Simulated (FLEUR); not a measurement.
Records of electronic-structure calculations.

```
Collinear magnetic orders of EuO with FLEUR
1.0
     0.00000    2.57195    2.57195
     2.57195    0.00000    2.57195
     2.57195    2.57195    0.00000
Eu O
1 1
Direct
  0.00000 0.00000 0.00000
  0.50000 0.50000 0.50000
# method: PBEsol with U = 6.7 eV, J = 0.7 eV on Eu f; all-electron FLAPW, Dirac cores, scalar-relativistic bands (and 1 further level or step)
# program: FLEUR MaX-R8.1
# settings of one run: kmax 3.6 1/bohr, gmax 10.8 1/bohr, muffin tin radii Eu: 2.8, O: 1.71 bohr, lmax Eu: [10, 8], O: [6, 4], hist occupations, smearing width 0.03 eV, mixer Anderson, mixing 0.05, max iterations 130, stop 0.0001 me/bohr³, collinear spin, 8×8×8 k-mesh, double counting FLL, mesh matched on, seeded occupations whole cubic f orbitals, Hund's first rule, starting moments 7 0 μB
# cost: 4 runs, 3.1 min in all on 4 MPI ranks of Arm Neoverse V1, shared host (the runs of this entry)
# notes: The run is spin-polarised, with a total moment of 7.00 μB a cell. Only 3 starts were tried; other patterns of signs, canted and longer-period orders were not.
# lowest state found: ferromagnetic (initial ferro +)
# largest site spin moment: 6.95 μB
# next finished state: antiferromagnetic, 21.3 meV a seeded atom higher
# orbital moment on the atom of largest spin, along its spin (spin–orbit run): -0.0299 μB
# spin plus orbital moment: Eu 6.91 μB
```

[Logs and program files are shortened in this print: banners, set-up blocks, solver, clock and traceback lines can be left out without a mark of their own.]

[Logs are printed without paths, hosts, clocks, repeated set-up lines and the standing remarks that a program may print on its own settings, such as how far it seeks lower states.]

[Hosts, paths, dates, database ids (printed as entryN), source tags and the programs' standing remarks are cut or masked in the printed files.]

[Where a cell is said to come from a database of computed structures, the database is the Materials Project.]
